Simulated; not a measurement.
# I_P (−1) in a 54-atom cell of BP (F-43m), part 2 of 2

Aim: the structure, spin and electronic states of I_P in BP (F-43m) with charge −1. The model is a cell of 54 host atoms with 1 P taken out and 1 I put in.

Plane-wave PAW DFT, r2SCAN; relaxation and single points of a defect supercell at fixed charge in a uniform background.

So far: The structure; Relaxing the atoms, r2SCAN.

### 3. Single point on the relaxed structure

Level of this step: plane-wave PAW DFT, r2SCAN; single point of a charged defect supercell on the structure relaxed with r2SCAN; PAW set soft_1.

This run also reports how far each state near the gap is spread, and the spin density at the nuclei.

Input file qm1_M1.point/input.yaml:

```yaml
crystal:
  checkpoint: "../qm1_M1.relax.run"
  host: checkpoint
total_charge: -1
basis:
  ecutwfc: 500
  xc_grid: 2
hamiltonian:
  xc: r2scan
  pseudopotentials: { kind: paw, paw: { folder: soft_1 } }
kpoints:
  mp_grid: { grid: [2, 2, 2], shift: [0.5, 0.5, 0.5] }
magnetization:
  spin_polarized: true
  initial_magnetization: 1
  spin_locking: { lock_magnetization: hard }
scf:
  occupations: { method: fixed }
  max_iter: 100
output:
  forces: true
  eigenvalues: true
  charged_corrections:
    epsilon: 9.31
    static_epsilon: 9.42
    defect_position: [0.25, 0.583333, 0.583333]
  eigenstates: { localisation: true }
  populations: true
  efg: {}
checkpoint:
  read: "../qm1_M1.relax.run"
  write: "../qm1_M1.point.run"
  compress: false
  write_wavefunctions: false
  write_every: 100000
```

On the command line:

```bash
$ dft run input.yaml --threads 4 --pin off --max-ram 7536MiB --backend cpu --events-out ev --progress --plain --runs-dir out
```

Numbers of over 12 decimals in the logs are rounded to 6 here.

The program printed:

```text
[...]
crystal.checkpoint: the structure is that of <dir>, a `relax` run, at its step 12: its result, under r2scan at a charge of -1 e; 54 atoms read, 0 with a starting moment; crystal.structure_sha256 for this input is
I: output.efg is read without spin–orbit coupling, which moves field gradients at and beside such atoms by some per cent and up to a factor of two; PAW files take it under magnetization.noncollinear and magnetization.spin_orbit
[...]
Crystal: 54 atoms, lattice volume = 630.129 Å³
Basis set: ecut = 500 eV, 16049 PW (Γ), exchange–correlation on 144×144×144 points (8 copies of the dense FFT grid, shifted against one another)
Bands: 169, of which v1, the nominal top of the filled ones, is band 115 counted from 1 (114 counted from 0)
Symmetry: 1 space group operations
[...]
k-points: 4 of 8 (time reversal used)
[...]
Stability of the state it starts from, as read at its close in the collinear treatment: not read, because the mixer in use, unlike msr1, does not test its closes by its own steps (another_mixer); its run was given moments
Starting moments: Σ|m| = 1 μB on 54 of 54 sites; this step starts from the density that it was given
[...]
SCF iter   1: F=—  HF=-31500.798556 eV  |F-HF|=—  |Δ(HF+E_count)|=         —  Δρ=4.80e-7 (↑4.80e-7 ↓4.58e-7)  dr2=4.33e-9  dr2_τ=1.46e-11  dr2_m=1.21e-11  M=1.000 μB ∫|m|=1.110 μB  β_m=1.20  ethr=5.98e-12  ⟨swp⟩=3.4  Hψ=3191  notcnv=0
[...]
SCF iter   2: F=-31500.798556 eV  HF=-31500.798556 eV  |F-HF|=1.38e-9  |Δ(HF+E_count)|=   1.10e-9  Δρ=3.65e-7 (↑3.65e-7 ↓3.60e-7)  dr2=2.48e-9  dr2_τ=8.32e-12  dr2_m=7.80e-13  M=1.000 μB ∫|m|=1.110 μB  ethr=1.89e-12  ⟨swp⟩=2.0  Hψ=2300  notcnv=0
SCF 1 converged in 2 iterations: F = -31500.798556 eV  dr2 = 2.48e-9
[...]
this state was not tested for a lower state beside it, because the mixer in use, unlike msr1, does not test its closes by its own steps (another_mixer; see scf.mixing.algorithm and scf.lower_state_search)
SCF converged after 2 iterations
Magnetization: 1.0000 μB (115.0000 up, 114.0000 down)
Absolute magnetization: 1.1132 μB (∫|ρ↑−ρ↓|, with the PAW one-centre terms)
[...]
Per-site moments (μB) at R_I (Å): [(0.00176115, 0.808360), (0.00150079, 0.810653), (0.00273169, 0.809840), [... 51 left out ...]
Free energy (F): -31500.798556 eV
[...]
Internal energy: -31500.798556 eV  (E = F + TS)
E sigma→0 (E₀):  -31500.798556 eV
Fermi energy:    11.272105 (↑ 11.283348, ↓ 11.069002) eV
[...]
--- Forces (eV/Å), atoms counted from 1 ---
  atom   1  B      0.00062932     0.00608981     0.00777042
  atom   2  P     -0.00162305    -0.00884076    -0.00165708
  [... 7 atoms left out ...]
  atom  10  I      0.00769333    -0.00614528     0.00197625
  [... 1 atom left out ...]
  atom  12  P     -0.01162105    -0.00124769     0.00160693
  [... 3 atoms left out ...]
  atom  16  P     -0.01007239     0.00086566    -0.00224983
  atom  17  B      0.00459506     0.00572041     0.00827263
  [... 4 atoms left out ...]
  atom  22  P     -0.01165488    -0.00661365    -0.01113917
  [... 3 atoms left out ...]
  atom  26  P     -0.01001890    -0.00560846    -0.00655120
  [... 1 atom left out ...]
  atom  28  P     -0.00124721    -0.00412662    -0.00752031
  atom  29  B      0.00132637     0.01298539    -0.00071173
  [... 3 atoms left out ...]
  atom  33  B      0.00649805     0.00240944     0.00574950
  [... 1 atom left out ...]
  atom  35  B      0.00066683    -0.00200742    -0.00012308
  [... 19 atoms left out ...]
  max |Σ_I F_I| component: 5.05e-3 eV/Å
--- PAW observables at the nuclei: V_zz in 10²¹ V/m², potentials from the cell's mean, atoms counted from 1 ---
  [... 18 lines on atoms farther from the defect left out ...]
  atom  10  I  V_zz =   -31.182117   η = 0.0035   by run symmetry: allowed
            electrostatic potential = -8888.821522 V   contact ρ = 1714862.252560 e/Å³   contact ρ_s (e/Å³): all electrons +12.295228, valence +12.058406
  [... 2 lines on atoms farther from the defect left out ...]
  atom  12  P  V_zz =    -0.980245   η = 0.7736   by run symmetry: allowed
[...]
atom  16  P  V_zz =    -0.979182   η = 0.7733   by run symmetry: allowed
[...]
atom  17  B  V_zz =    +1.705844   η = 0.0209   by run symmetry: allowed
[...]
atom  22  P  V_zz =    -0.826117   η = 0.4237   by run symmetry: allowed
[...]
atom  26  P  V_zz =    -0.828293   η = 0.4116   by run symmetry: allowed
[...]
atom  28  P  V_zz =    -0.982853   η = 0.7753   by run symmetry: allowed
[...]
atom  29  B  V_zz =    +1.704573   η = 0.0205   by run symmetry: allowed
[...]
atom  33  B  V_zz =    +1.705596   η = 0.0208   by run symmetry: allowed
[...]
atom  35  B  V_zz =    +0.810409   η = 0.0014   by run symmetry: allowed
[...]
--- Charged-cell corrections in eV (Makov–Payne, q = -1.000 e, ε = 9.310 of the electrons, 9.420 with the ions) ---
[...]
E_corr1          = +0.260537  (monopole, q²α_M/2εL)
  F Makov-Payne    = n/a  (the rows are of the electrons' constant alone; dft place-levels tells what screens the charge)
[...]
--- Band table (eV; the first three rows and the last of 8) ---
[...]
[... further k-points left out ...]
--- Löwdin populations: 54 sites ---
  site symbol       q [e]    m [muB]
     0      B      3.6560     0.0046
     1      P      4.3166     0.0035
  [... 7 atoms left out ...]
     9      I     15.8957     0.1090
  [... 1 atom left out ...]
    11      P      4.2889    -0.0132
  [... 3 atoms left out ...]
    15      P      4.2890    -0.0132
    16      B      3.6931     0.0238
  [... 4 atoms left out ...]
    21      P      4.2897     0.0027
  [... 3 atoms left out ...]
    25      P      4.2896     0.0027
  [... 1 atom left out ...]
    27      P      4.2889    -0.0132
    28      B      3.6931     0.0233
  [... 3 atoms left out ...]
    32      B      3.6931     0.0236
  [... 1 atom left out ...]
    34      B      3.7504     0.4560
  [... 19 atoms left out ...]
  spilling = 0.009516 (of n_electrons = 229.000000)
```

Run time: 63 s. Hardware: 4 threads of Arm Neoverse V1, shared host; peak memory 3.1 GiB.

From eigenstates.tsv, first k-point; energies on the run's zero. The participation number counts the atoms that a state is spread over, of 54; bands count from 0.

| spin | band | energy (eV) | occupation | participation | largest share on | share |
| --- | --- | --- | --- | --- | --- | --- |
| down | 108 | 8.337 | 1.00 | 53.3 | B49 | 0.02 |
| down | 109 | 8.337 | 1.00 | 53.3 | B41 | 0.02 |
| down | 110 | 8.527 | 1.00 | 53.4 | I10 | 0.03 |
| down | 111 | 9.270 | 1.00 | 52.9 | B21 | 0.02 |
| down | 112 | 9.270 | 1.00 | 52.9 | B51 | 0.02 |
| down | 113 | 10.932 | 1.00 | 23.5 | B17 | 0.09 |
| down | 114 | 11.261 | 0.00 | 46.8 | I10 | 0.05 |
| down | 115 | 11.262 | 0.00 | 46.9 | I10 | 0.05 |
| down | 116 | 11.447 | 0.00 | 44.0 | B35 | 0.06 |
| down | 117 | 11.602 | 0.00 | 46.4 | B17 | 0.04 |
| down | 118 | 11.603 | 0.00 | 46.4 | B29 | 0.04 |
| up | 109 | 8.317 | 1.00 | 53.2 | B41 | 0.02 |
| up | 110 | 8.501 | 1.00 | 53.3 | I10 | 0.03 |
| up | 111 | 9.251 | 1.00 | 52.8 | B5 | 0.02 |
| up | 112 | 9.251 | 1.00 | 52.8 | B13 | 0.02 |
| up | 113 | 10.840 | 1.00 | 25.1 | I10 | 0.09 |
| up | 114 | 11.092 | 1.00 | 14.9 | B35 | 0.20 |
| up | 115 | 11.240 | 0.00 | 45.4 | I10 | 0.06 |
| up | 116 | 11.241 | 0.00 | 45.5 | I10 | 0.06 |
| up | 117 | 11.587 | 0.00 | 46.4 | B17 | 0.04 |
| up | 118 | 11.588 | 0.00 | 46.4 | B29 | 0.04 |
| up | 119 | 11.662 | 0.00 | 47.2 | B35 | 0.05 |

Löwdin populations of the atoms near the centre, and their excess over far atoms of the same element, which can also hold differences between inequivalent host sites (the log counts sites from 0):

| atom | distance from the centre (Å) | electrons | excess |
| --- | --- | --- | --- |
| I10 | 0.13 | 15.896 | - |
| B33 | 2.27 | 3.693 | 0.034 |
| B29 | 2.27 | 3.693 | 0.034 |
| B17 | 2.28 | 3.693 | 0.034 |
| B35 | 2.33 | 3.750 | 0.091 |
| P28 | 3.23 | 4.289 | -0.026 |
| P16 | 3.23 | 4.289 | -0.026 |
| P12 | 3.24 | 4.289 | -0.026 |

The largest moments in the atoms' spheres: B35 0.19, I10 0.05, B31 0.01, B23 0.01, B53 0.01, B17 0.01 μB.

Contact couplings A = (2/3) μ0 ge μB gN μN ρs / (2S h), for each element's most abundant magnetic isotope:

| atom | isotope | distance from the centre (Å) | contact spin density (e/Å³) | A (MHz) |
| --- | --- | --- | --- | --- |
| I10 | 127I | 0.13 | 12.3 | 1640.7 |
| B35 | 11B | 2.33 | 0.468 | 99.5 |
| P24 | 31P | 4.54 | 0.155 | 41.7 |
| P32 | 31P | 4.54 | 0.155 | 41.7 |
| P54 | 31P | 4.54 | 0.155 | 41.6 |
| P30 | 31P | 5.55 | 0.155 | 41.5 |
| P34 | 31P | 5.55 | 0.154 | 41.3 |
| P18 | 31P | 5.55 | 0.153 | 41.2 |
| P4 | 31P | 3.24 | 0.100 | 26.8 |
| P8 | 31P | 3.24 | 0.0996 | 26.7 |

From the caveats of place-levels on the r2SCAN run of this state at a 2×2×2 shifted mesh, each cut to its opening words:

- charge −1 (1 μB): a band-filling correction moves a carrier to the host's band edge, which changes its energy by -0.341 eV
- charge −1 (1 μB): its alignment with the host at atomic sites is doubtful: the mean over the far sites moves by +0.0854 eV from their farther parts to their nearer, more than [...]
- charge −1 (1 μB): filled levels lie above empty ones at the fixed electron count
- charge −1 (1 μB): flagged: stability check not made

### 4. What came out

```json
{"charge": "−1", "total moment": "1.00 μB, locked in the input", "energy gained in the first finished relaxation of this state as set up": "4.00 eV, from the randomly displaced start", "largest displacement from the ideal sites": "0.36 Å", "neighbours of I10": "B 2.23, B 2.24, B 2.24, B 2.46, P 3.14, P 3.14, P 3.14 Å", "move of I10 off its site": "0.14 Å", "states at the filling edge": "highest filled above lowest empty"}
```

What this shows: At charge −1 the cell relaxes by 4.00 eV from its start (a figure that depends in part on that start) in its first finished relaxation; after the last one (r2SCAN) atoms stand up to 0.36 Å from the ideal sites. place-levels (r2SCAN) holds charge −1 at 1 μB, and puts (0/−1) at 1.65 eV (with band filling) above the valence top, with a gap of 1.41 eV. The energy fell by 4.000 eV from the randomly displaced start; against the sites as typed, B35 ends farthest off, by 0.36 Å, once the mean shift is taken out. Against a neutral run at the same places, place-levels reads the difference in charge as narrow (1.20 Å where it is widest against the cell, wide from 1.36 Å); the carrier so read can be that of either run. Under r2SCAN at a 2×2×2 shifted mesh, the highest filled level lies above the lowest empty one, over k-points or spin channels, which fixed occupations don't describe. Under r2SCAN at a 2×2×2 shifted mesh, the place-levels run that reads this state adds a band-filling term of -0.34 eV, which it does where it finds carriers beyond a band edge of the host. Keep in mind: r2SCAN makes the gap too small and tends to spread out bound carriers; spin–orbit coupling, which can matter with heavy atoms, is left out.

[Logs are printed without paths, hosts, clocks, repeated set-up lines and the standing remarks that a program may print on its own settings, such as how far it seeks lower states.]

[Hosts, paths, dates, database ids (printed as entryN), source tags and the programs' standing remarks are cut or masked in the printed files.]

[A defect's name tells the site on which it was built; relaxed atoms can leave that site.]

[For some hosts the program warned that the k-mesh of the response run may be too coarse for force constants and the static dielectric constant; such warnings are not shown here.]
